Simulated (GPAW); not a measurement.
# Li K ELNES/XANES of LiTiO2 (R3m) from DFT

Aim: the near-edge shape at the Li K edge of LiTiO2 (R3m), and what the core hole does to it.

Main program and level: GPAW 26.7.0; X-ray absorption from dipole matrix elements to empty bands, plane-wave PAW LDA.

### Step 1. Starting point

Symmetry: R3m, No. 160, trigonal system. The conventional cell has a = 2.917 Å, b = 2.917 Å, c = 15.678 Å, α = 90.00°, β = 90.00°, γ = 120.00°. Ti has 6 O at 2.06 to 2.07 Å nearest. Nearest to O lie 3 Ti at 2.07 Å and 3 Li at 2.13 Å. Nearest to O lie 3 Ti at 2.06 Å and 3 Li at 2.28 Å. Li has 6 O at 2.13 to 2.28 Å nearest. Farther neighbours and most contacts between anions are not listed.

### Step 2. The field without a hole

The ground state comes first: it tells whether the system has a gap, which decides how the excited electron is treated.

The input, scf.py:

```python
import numpy as np
from ase import Atoms
from ase.parallel import parprint, paropen
from gpaw import GPAW, PW, FermiDirac, Mixer, MixerDif, setup_paths
from gpaw.test import gen
setup_paths.insert(0, '.')
gen('Li', name='nch1s', xcname='LDA', corehole=(1, 0, 0), write_xml=True)
from gpaw.mpi import world
world.barrier()

atoms = Atoms('TiO2Li',
    cell=[[1.45871281, 0.84218824, 5.22609084],
     [-1.45871281, 0.84218824, 5.22609084],
     [0, -1.68437647, 5.22609084]],
    scaled_positions=[[0.001256, 0.001256, 0.001256],
     [0.411449, 0.411449, 0.411449],
     [0.592647, 0.592647, 0.592647],
     [0.827982, 0.827982, 0.827982]],
    pbc=True)
atoms.calc = calc = GPAW(legacy_gpaw=True, mode=PW(500), xc='LDA', setups={3: 'nch1s'},
    kpts={'size': (10, 10, 10), 'gamma': True}, occupations=FermiDirac(0.05),
    charge=0, mixer=Mixer(0.1, 5, 50), maxiter=150,
    convergence={'density': 0.0001}, txt='scf.txt')
energy = atoms.get_potential_energy() + calc.get_reference_energy()
ef = calc.get_fermi_level()
out = dict(energy=energy, fermi=ef, forces=atoms.get_forces().tolist())
parprint(f'all-electron energy {energy:.4f} eV, Fermi level {ef:.4f} eV')
ev = np.array([[calc.get_eigenvalues(k, s) for k in range(len(calc.get_ibz_k_points()))] for s in range(calc.get_number_of_spins())])
out['homo'], out['lumo'], out['counts'] = ev[ev < ef].max(), ev[ev > ef].min(), sorted(set((ev < ef).sum((0, 2)).tolist()))
out['filled'] = (ev[:, 0] < ef).sum(1).tolist()
import json
with paropen('out.json', 'w') as f:
    json.dump(out, f)
```

On the command line:

```bash
$ OMP_NUM_THREADS=1 mpirun -n 4 gpaw python scf.py
```

Numbers of over 12 decimals in the logs are rounded to 6 here.

What it wrote:

```text
Input parameters:
  convergence: {density: 0.0001}
  kpts: {gamma: True,
         size: (10, 10, 10)}
  maxiter: 150
  mixer: {backend: pulay,
          beta: 0.1,
          method: separate,
          nmaxold: 5,
          weight: 50}
  mode: {ecut: 500.0,
         name: pw}
  occupations: {fixmagmom: False,
                name: fermi-dirac,
                width: 0.05}
  setups: {3: nch1s}

Initialize ...

[... PAW data sets ...]

Reference energy: -27429.374001  # eV

Spin-paired calculation

[... convergence settings ...]
Symmetries present (total): 2
  [... symmetry matrices ...]

1000 k-points: 10 x 10 x 10 Monkhorst-Pack grid + [1/20,1/20,1/20]
282 k-points in the irreducible part of the Brillouin zone
       k-points in crystal coordinates                weights
   0:     0.00000000    0.00000000    0.00000000          1/1000
   1:     0.00000000    0.00000000    0.10000000          2/1000
   2:     0.00000000    0.00000000    0.20000000          2/1000
   3:     0.00000000    0.00000000    0.30000000          2/1000
   4:     0.00000000    0.00000000    0.40000000          2/1000
   5:     0.00000000    0.00000000    0.50000000          1/1000
   6:     0.10000000   -0.10000000    0.00000000          2/1000
   7:     0.10000000   -0.10000000    0.10000000          4/1000
   8:     0.10000000   -0.10000000    0.20000000          4/1000
   9:     0.10000000   -0.10000000    0.30000000          4/1000
          ...
 281:     0.50000000    0.50000000    0.50000000          1/1000

Wave functions: Plane wave expansion
  Cutoff energy: 500.000 eV
  Number of coefficients (min, max): 964, 994
  Pulay-stress correction: 0.000000 eV/Ang^3 (de/decut=0.000000)
  Using FFTW library
  Wavefunction extrapolation:
    Improved wavefunction reuse through dual PAW basis

Occupation numbers: Fermi-Dirac:
  width: 0.0500  # eV

Eigensolver
   Davidson(niter=2)

Densities:
  Coarse grid: 30*30*30 grid
  Fine grid: 60*60*60 grid
  Total Charge: 0.000000

Density mixing:
  Method: separate
  Backend: pulay
  Linear mixing parameter: 0.1
  old densities: 5
  Width of damping distribution: 1.1
  Damping of long wavelength oscillations: 50

[... Hamiltonian set-up ...]
Number of atoms: 4
Number of atomic orbitals: 25
Number of bands in calculation: 19
Number of valence electrons: 25
Bands to converge: occupied

... initialized

Initializing position-dependent things.

Density initialized from atomic densities
Creating initial wave functions:
  19 bands from LCAO basis set

       Li

       O

       O

       Ti

Atomic positions and initial magnetic moments

Positions:
   0 Ti     0.000000    0.000000    0.019692    ( 0.0000,  0.0000,  0.0000)
   1 O      0.000000    0.000000    6.450810    ( 0.0000,  0.0000,  0.0000)
   2 O     -0.000000    0.000000    9.291681    ( 0.0000,  0.0000,  0.0000)
   3 Li    -0.000000    0.000000   12.981327    ( 0.0000,  0.0000,  0.0000)

Unit cell:
           periodic     x           y           z      points  spacing
  1. axis:    yes    1.458713    0.842188    5.226091    30     0.0831
  2. axis:    yes   -1.458713    0.842188    5.226091    30     0.0831
  3. axis:    yes    0.000000   -1.684376    5.226091    30     0.0831

  Lengths:   5.490824   5.490824   5.490824
  Angles:   30.812791  30.812791  30.812791

Effective grid spacing dv^(1/3) = 0.1126

iter:   1   -33.788371
iter:   2   -32.261363   -1.09  -0.99
iter:   3   -31.302151   -1.01  -1.12
iter:   4   -31.303535   -2.42  -1.43
iter:   5   -31.255670   -2.02  -1.43
iter:   6   -31.244682   -2.34  -2.05
iter:   7   -31.234587   -2.99  -2.25
iter:   8   -31.234610c  -3.60  -2.68
iter:   9   -31.233421c  -3.94  -2.73
iter:  10   -31.233389c  -4.70  -3.28
iter:  11   -31.233380c  -5.73  -3.32
iter:  12   -31.233366c  -5.36  -3.37
iter:  13   -31.233367c  -6.37  -3.72
iter:  14   -31.233368c  -6.51  -3.86
iter:  15   -31.233368c  -7.50c -4.62c

Converged after 15 iterations.

Dipole moment: (-0.000000, 0.000000, 4.530137) |e|*Ang

Energy contributions relative to reference atoms: (reference = -27429.374001)

Kinetic:        +20.956913
Potential:      -23.196793
External:        +0.000000
XC:             -29.032711
Entropy (-ST):   -0.015802
Local:           +0.047124
SIC:             +0.000000
--------------------------
Free energy:    -31.241269
Extrapolated:   -31.233368

Showing only first 2 kpts
 Kpt  Band  Eigenvalues  Occupancy
  0    10      4.01668    2.00000
  0    11      4.01668    2.00000
  0    12      7.92107    0.00236
  0    13      7.92109    0.00236

  1    10      3.82480    2.00000
  1    11      3.86861    2.00000
  1    12      7.84081    0.01172
  1    13      8.10121    0.00006

Fermi level: 7.58410

No gap
No difference between direct/indirect transitions

Forces in eV/Ang:
  0 Ti    0.00000    0.00000    0.04037
  1 O     0.00000    0.00001   -0.35937
  2 O     0.00000   -0.00001    0.40298
  3 Li    0.00000   -0.00000   -0.08765
Scalar-relativistic atomic LDA calculation for Li (Lithium, Z=3)
Core hole in 1s state (1s occupation: 2.0)
300 radial gridpoints.
|------------------------------------------------|
|------------------------------------------------|
[... the atom generator's iteration count ...]

Energy contributions:
-------------------------
Kinetic:       +7.239206
XC:            -1.652020
Potential:    -12.922674
-------------------------
Total:         -7.335488

state      eigenvalue         ekin         rmax
-----------------------------------------------
1s^2.0 :    -1.878344     3.502985        0.365
2s^1.0 :    -0.105610     0.233235        3.124
2p^0.0 :    -0.041382     0.137004        3.898
-----------------------------------------------
(units: Bohr and Hartree)

Generating PAW setup
Kinetic energy of the core from tauc = 7.006868
Cutoffs:
rc(s)=2.000
rc(p)=2.000
rc(d)=2.000
rc(vbar)=1.800
rc(comp)=2.000
rc(nct)=2.000

Kinetic energy of the core states: 7.005971
Charge: 0.0
Core electrons: 2.0
Valence electrons: 1.0
Pseudo-core charge: 0.168869
Shape function alpha=2.500
Pseudo-electron charge 1.164086
state    eigenvalue         norm
--------------------------------
2s(1) :    -0.105610     0.995217
*s    :     0.894390
2p(0) :    -0.041382     0.995581
*p    :     0.958618
*d    :     0.000000
--------------------------------

Diagonalizing with gridspacing h=0.050

state   all-electron     PAW
-------------------------------
2s:      -0.105610    -0.105589
2p:      -0.041382    -0.041286
*d:                    0.026692
*f:                    0.061621
-------------------------------
all-electron energy -27460.6074 eV, Fermi level 7.5841 eV
```

Elapsed: 2.6 min, on 4 MPI ranks of Arm Neoverse N1, shared host; peak memory 0.26 GiB; 10 min of CPU time.

The mesh shows no gap, so the system is treated as a metal and the core electron is put at the Fermi level (neutral cell).

### Step 3. Spectrum without a core hole, Li atom 4

This cheap baseline ignores the attraction of the hole: it shows the absorber's empty states as they are in the ground state. The data set with a hole of occupation 0 only carries the core orbital.

The absorber has 3 O at 2.13 Å and 3 O at 2.28 Å (distorted trigonal prismatic, site symmetry 3m).

The input, xas.py:

```python
import numpy as np
from ase import Atoms
from ase.parallel import parprint, paropen
from gpaw import GPAW, PW, FermiDirac, Mixer, MixerDif, setup_paths
from gpaw.test import gen
setup_paths.insert(0, '.')
gen('Li', name='nch1s', xcname='LDA', corehole=(1, 0, 0), write_xml=True)
from gpaw.mpi import world
world.barrier()

atoms = Atoms('TiO2Li',
    cell=[[1.45871281, 0.84218824, 5.22609084],
     [-1.45871281, 0.84218824, 5.22609084],
     [0, -1.68437647, 5.22609084]],
    scaled_positions=[[0.001256, 0.001256, 0.001256],
     [0.411449, 0.411449, 0.411449],
     [0.592647, 0.592647, 0.592647],
     [0.827982, 0.827982, 0.827982]],
    pbc=True)
atoms.calc = calc = GPAW(legacy_gpaw=True, mode=PW(500), xc='LDA', setups={3: 'nch1s'},
    kpts={'size': (13, 13, 13), 'gamma': True}, occupations=FermiDirac(0.1),
    charge=0, mixer=Mixer(0.1, 5, 50), maxiter=150,
    convergence={'density': 0.0001}, txt='scf.txt')
energy = atoms.get_potential_energy() + calc.get_reference_energy()
ef = calc.get_fermi_level()
out = dict(energy=energy, fermi=ef, forces=atoms.get_forces().tolist())
parprint(f'all-electron energy {energy:.4f} eV, Fermi level {ef:.4f} eV')
ev = np.array([[calc.get_eigenvalues(k, s) for k in range(len(calc.get_ibz_k_points()))] for s in range(calc.get_number_of_spins())])
out['homo'], out['lumo'], out['counts'] = ev[ev < ef].max(), ev[ev > ef].min(), sorted(set((ev < ef).sum((0, 2)).tolist()))
out['filled'] = (ev[:, 0] < ef).sum(1).tolist()

from ase.units import Ha
from gpaw.xas import dipole_matrix_elements
nb = int(calc.get_number_of_electrons() / 2) + 31
top = nb
nscf = calc.fixed_density(kpts={'size': (10, 10, 10), 'gamma': True},
    convergence={'eigenstates': 1.0}, txt='nscf.txt')
nscf.diagonalize_full_hamiltonian(nbands=nb)
cell = atoms.cell.array
ops = [cell.T @ U.T @ np.linalg.inv(cell.T) for U in nscf.wfs.kd.symmetry.op_scc]
E = np.arange(-25, 34, 0.1)
fwhm = np.interp(E, [4, 25], [0.9, 3.5])
Y, X, zero, highest = 0, 0, 1e9, 1e9
for spin in range(nscf.get_number_of_spins()):
    wfs = nscf.wfs
    A = dipole_matrix_elements(wfs.setups[3])
    eps = np.zeros((wfs.kd.nibzkpts, nb))
    d = np.zeros((3, A.shape[1], wfs.kd.nibzkpts, nb), complex)
    for kpt in wfs.kpt_u:
        if kpt.s == spin and 3 in kpt.P_ani:
            eps[kpt.k] = kpt.eps_n * Ha
            d[:, :, kpt.k] = (kpt.weight * wfs.nspins / 2) ** 0.5 * np.inner(A, kpt.P_ani[3])
    world.sum(eps)
    world.sum(d)
    T = np.einsum('amkn,bmkn->abkn', d, d.conj()).real
    T = sum(np.einsum('ai,ijkn,bj->abkn', R, T, R) for R in ops) / len(ops)
    empty = eps > ef
    zero, highest = min(zero, eps[empty].min()), min(highest, eps[:, top - 1].min())
    lines = [(eps, T, empty)] if spin == 0 else lines + [(eps, T, empty)]
for eps, T, empty in lines:
    f = np.einsum('aakn->akn', T).reshape(3, -1)
    x = eps.ravel() - zero
    w = np.interp(x, E, fwhm) / 2.35482
    g = np.exp(-0.5 * ((E[:, None] - x) / w) ** 2) / (w * (2 * np.pi) ** 0.5)
    Y = Y + (f * empty.ravel()) @ g.T
    X = X + (f * ~empty.ravel()) @ g.T
out.update(E=E.round(2).tolist(), xas=Y.tolist(), xes=X.tolist(), zero=zero, valid=highest - zero, nk=len(eps), nb=nb)
for i in range(0, len(E), 10):
    parprint(f'{E[i]:7.2f}', *(f'{v:10.3e}' for v in Y[:, i]))
import json
with paropen('out.json', 'w') as f:
    json.dump(out, f)
```

On the command line:

```bash
$ OMP_NUM_THREADS=1 mpirun -n 4 gpaw python xas.py
```

What it wrote:

```text
Input parameters:
  convergence: {density: 0.0001}
  kpts: {gamma: True,
         size: (13, 13, 13)}
  maxiter: 150
  mixer: {backend: pulay,
          beta: 0.1,
          method: separate,
          nmaxold: 5,
          weight: 50}
  mode: {ecut: 500.0,
         name: pw}
  occupations: {fixmagmom: False,
                name: fermi-dirac,
                width: 0.1}
  setups: {3: nch1s}

Initialize ...

[...]
*p    :     0.958618
*d    :     0.000000
--------------------------------

Diagonalizing with gridspacing h=0.050

state   all-electron     PAW
-------------------------------
2s:      -0.105610    -0.105589
2p:      -0.041382    -0.041286
*d:                    0.026692
*f:                    0.061621
-------------------------------
all-electron energy -27460.6095 eV, Fermi level 7.5372 eV
[...]
32.00  2.121e-03  2.121e-03  2.200e-03
  33.00  1.996e-03  1.996e-03  2.272e-03
[key lines of the parts left out:]
Converged after 15 iterations.
Dipole moment: (-0.000000, 0.000000, 4.530388) |e|*Ang
Free energy:    -31.263122
Fermi level: 7.53723
```

Run time: 12 min. Hardware: 4 MPI ranks; peak memory 0.48 GiB; 47 min of CPU time.

The Li K spectrum, Li atom 4, no core hole (energy from the lowest empty level; intensity scaled to a mean of 1 over the first 20 eV; polarised curves are means over the symmetry-equivalent atoms):

```
E (eV)  isotropic  ε ⊥ c  ε ∥ c
  -2.0       0.00   0.00   0.00
  -1.5       0.00   0.00   0.00
  -1.0       0.00   0.00   0.00
  -0.5       0.01   0.01   0.01
   0.0       0.03   0.03   0.04
   0.5       0.05   0.05   0.05
   1.0       0.05   0.05   0.04
   1.5       0.05   0.05   0.03
   2.0       0.05   0.06   0.05
   2.5       0.19   0.21   0.16
   3.0       0.44   0.50   0.31
   3.5       0.36   0.41   0.25
   4.0       0.15   0.16   0.14
   4.5       0.25   0.30   0.15
   5.0       0.79   1.07   0.24
   5.5       1.46   2.02   0.35
   6.0       1.30   1.73   0.45
   6.5       0.63   0.65   0.59
   7.0       0.40   0.18   0.85
   7.5       0.53   0.22   1.14
   8.0       0.69   0.40   1.26
   8.5       0.80   0.55   1.31
   9.0       1.02   0.64   1.77
   9.5       1.43   0.80   2.68
  10.0       1.82   1.10   3.26
  10.5       2.07   1.58   3.04
  11.0       2.40   2.30   2.61
  11.5       2.92   3.14   2.49
  12.0       3.29   3.73   2.42
  12.5       3.26   3.80   2.18
  13.0       2.89   3.36   1.94
  13.5       2.34   2.64   1.74
  14.0       1.75   1.88   1.49
  14.5       1.22   1.25   1.16
  15.0       0.83   0.82   0.84
  15.5       0.59   0.58   0.60
  16.0       0.47   0.47   0.45
  16.5       0.42   0.44   0.36
  17.0       0.41   0.46   0.32
  17.5       0.43   0.48   0.32
  18.0       0.45   0.50   0.34
  18.5       0.46   0.51   0.37
  19.0       0.47   0.50   0.40
  19.5       0.47   0.49   0.43
  20.0       0.47   0.47   0.46
  20.5       0.47   0.46   0.49
  21.0       0.47   0.45   0.52
  21.5       0.48   0.45   0.54
  22.0       0.49   0.45   0.57
  22.5       0.51   0.47   0.59
  23.0       0.53   0.49   0.62
  23.5       0.56   0.51   0.66
  24.0       0.59   0.54   0.69
  24.5       0.61   0.55   0.72
  25.0       0.62   0.56   0.74
  25.5       0.62   0.56   0.74
  26.0       0.61   0.55   0.72
  26.5       0.58   0.53   0.68
  27.0       0.55   0.51   0.62
  27.5       0.52   0.50   0.55
  28.0       0.50   0.50   0.49
  28.5       0.50   0.52   0.45
  29.0       0.50   0.54   0.42
  29.5       0.51   0.56   0.42
  30.0       0.53   0.58   0.43
  30.5       0.54   0.58   0.45
  31.0       0.54   0.57   0.48
  31.5       0.54   0.55   0.52
  32.0       0.54   0.53   0.55
```

Main maxima below 24 eV (height): 3.2 eV (0.46), 5.7 eV (1.53) and 12.2 eV (3.33). A K edge sees empty p states on the absorber.

The same matrix elements for filled bands give the Li K emission of Li atom 4 (ground-state approximation; energy from the lowest empty level, largest value 1):

```
E (eV)  emission
-24.00      0.00
-23.25      0.00
-22.50      0.00
-21.75      0.00
-21.00      0.00
-20.25      0.03
-19.50      0.16
-18.75      0.12
-18.00      0.01
-17.25      0.00
-16.50      0.00
-15.75      0.00
-15.00      0.00
-14.25      0.00
-13.50      0.00
-12.75      0.00
-12.00      0.00
-11.25      0.00
-10.50      0.00
 -9.75      0.00
 -9.00      0.00
 -8.25      0.02
 -7.50      0.30
 -6.75      0.85
 -6.00      0.96
 -5.25      0.63
 -4.50      0.42
 -3.75      0.15
 -3.00      0.01
 -2.25      0.00
 -1.50      0.00
 -0.75      0.05
  0.00      0.04
  0.75      0.00
  1.50      0.00
  2.25      0.00
  3.00      0.00
```

Emission maxima: -19.2 eV (0.20), -6.2 eV (1.00) and -0.4 eV (0.07).

### Step 4. Supercell without a hole, the energy reference

The photon energy needs a difference of total energies, so the cell and mesh of the coming hole run are first run without a hole.

The input, scf.py:

```python
import numpy as np
from ase import Atoms
from ase.parallel import parprint, paropen
from gpaw import GPAW, PW, FermiDirac, Mixer, MixerDif, setup_paths
from gpaw.test import gen
setup_paths.insert(0, '.')
gen('Li', name='nch1s', xcname='LDA', corehole=(1, 0, 0), write_xml=True)
from gpaw.mpi import world
world.barrier()

atoms = Atoms('Ti7O14Li7',
    cell=[[4.37613844, -0.84218824, -5.22609084],
     [-2.91742563, -3.36875294, -5.22609084],
     [-1.45871281, 4.21094118, -5.22609084]],
    scaled_positions=[[0.998744, 0.998744, 0.998744],
     [0.14160114, 0.57017257, 0.28445829],
     [0.57017257, 0.28445829, 0.14160114],
     [0.28445829, 0.14160114, 0.57017257],
     [0.71302971, 0.85588686, 0.42731543],
     [0.42731543, 0.71302971, 0.85588686],
     [0.85588686, 0.42731543, 0.71302971],
     [0.588551, 0.588551, 0.588551],
     [0.73140814, 0.15997957, 0.87426529],
     [0.15997957, 0.87426529, 0.73140814],
     [0.87426529, 0.73140814, 0.15997957],
     [0.30283671, 0.44569386, 0.01712243],
     [0.01712243, 0.30283671, 0.44569386],
     [0.44569386, 0.01712243, 0.30283671],
     [0.407353, 0.407353, 0.407353],
     [0.55021014, 0.97878157, 0.69306729],
     [0.97878157, 0.69306729, 0.55021014],
     [0.69306729, 0.55021014, 0.97878157],
     [0.12163871, 0.26449586, 0.83592443],
     [0.83592443, 0.12163871, 0.26449586],
     [0.26449586, 0.83592443, 0.12163871],
     [0.172018, 0.172018, 0.172018],
     [0.31487514, 0.74344657, 0.45773229],
     [0.74344657, 0.45773229, 0.31487514],
     [0.45773229, 0.31487514, 0.74344657],
     [0.88630371, 0.02916086, 0.60058943],
     [0.60058943, 0.88630371, 0.02916086],
     [0.02916086, 0.60058943, 0.88630371]],
    pbc=True)
atoms.calc = calc = GPAW(legacy_gpaw=True, mode=PW(500), xc='LDA', setups={21: 'nch1s'},
    kpts={'size': (3, 3, 3), 'gamma': True}, occupations=FermiDirac(0.1),
    charge=0, mixer=Mixer(0.1, 5, 50), maxiter=150,
    convergence={'density': 0.0001}, txt='scf.txt')
energy = atoms.get_potential_energy() + calc.get_reference_energy()
ef = calc.get_fermi_level()
out = dict(energy=energy, fermi=ef, forces=atoms.get_forces().tolist())
parprint(f'all-electron energy {energy:.4f} eV, Fermi level {ef:.4f} eV')
ev = np.array([[calc.get_eigenvalues(k, s) for k in range(len(calc.get_ibz_k_points()))] for s in range(calc.get_number_of_spins())])
out['homo'], out['lumo'], out['counts'] = ev[ev < ef].max(), ev[ev > ef].min(), sorted(set((ev < ef).sum((0, 2)).tolist()))
out['filled'] = (ev[:, 0] < ef).sum(1).tolist()
import json
with paropen('out.json', 'w') as f:
    json.dump(out, f)
```

On the command line:

```bash
$ OMP_NUM_THREADS=1 mpirun -n 4 gpaw python scf.py
```

What it wrote:

```text
Input parameters:
  convergence: {density: 0.0001}
  kpts: {gamma: True,
         size: (3, 3, 3)}
  maxiter: 150
  mixer: {backend: pulay,
          beta: 0.1,
          method: separate,
          nmaxold: 5,
          weight: 50}
  mode: {ecut: 500.0,
         name: pw}
  occupations: {fixmagmom: False,
                name: fermi-dirac,
                width: 0.1}
  setups: {21: nch1s}

Initialize ...

[...]
2s(1) :    -0.105610     0.995217
*s    :     0.894390
2p(0) :    -0.041382     0.995581
*p    :     0.958618
*d    :     0.000000
--------------------------------

Diagonalizing with gridspacing h=0.050

state   all-electron     PAW
-------------------------------
2s:      -0.105610    -0.105589
2p:      -0.041382    -0.041286
*d:                    0.026692
*f:                    0.061621
-------------------------------
all-electron energy -192223.8895 eV, Fermi level 7.5607 eV
[key lines of the parts left out:]
Converged after 20 iterations.
Dipole moment: (-0.000000, -0.000000, -0.733520) |e|*Ang
Free energy:   -218.514505
Fermi level: 7.56072
```

The job ended after 4.1 min (4 MPI ranks; peak memory 0.47 GiB; 16 min of CPU time).

Reference energy: -192223.889 eV with the cores included.

[end of part 1 of 3]

[Banner, clock and machine lines of the logs are left out without a mark of their own.]

[Logs are printed without paths, hosts, clocks, repeated set-up lines and the standing remarks that a program may print on its own settings, such as how far it seeks lower states.]

[Hosts, paths, dates, database ids (printed as entryN), source tags and the programs' standing remarks are cut or masked in the printed files.]

[Lists of maxima count a maximum above −3 eV only where it reaches 4 % of the highest in the window and stands out from its surroundings by 2 % of it (1.5 % where it reaches 55 %); shoulders and weaker maxima are passed over, and of the rest the first, up to two pre-edge ones and the few strongest are named.]
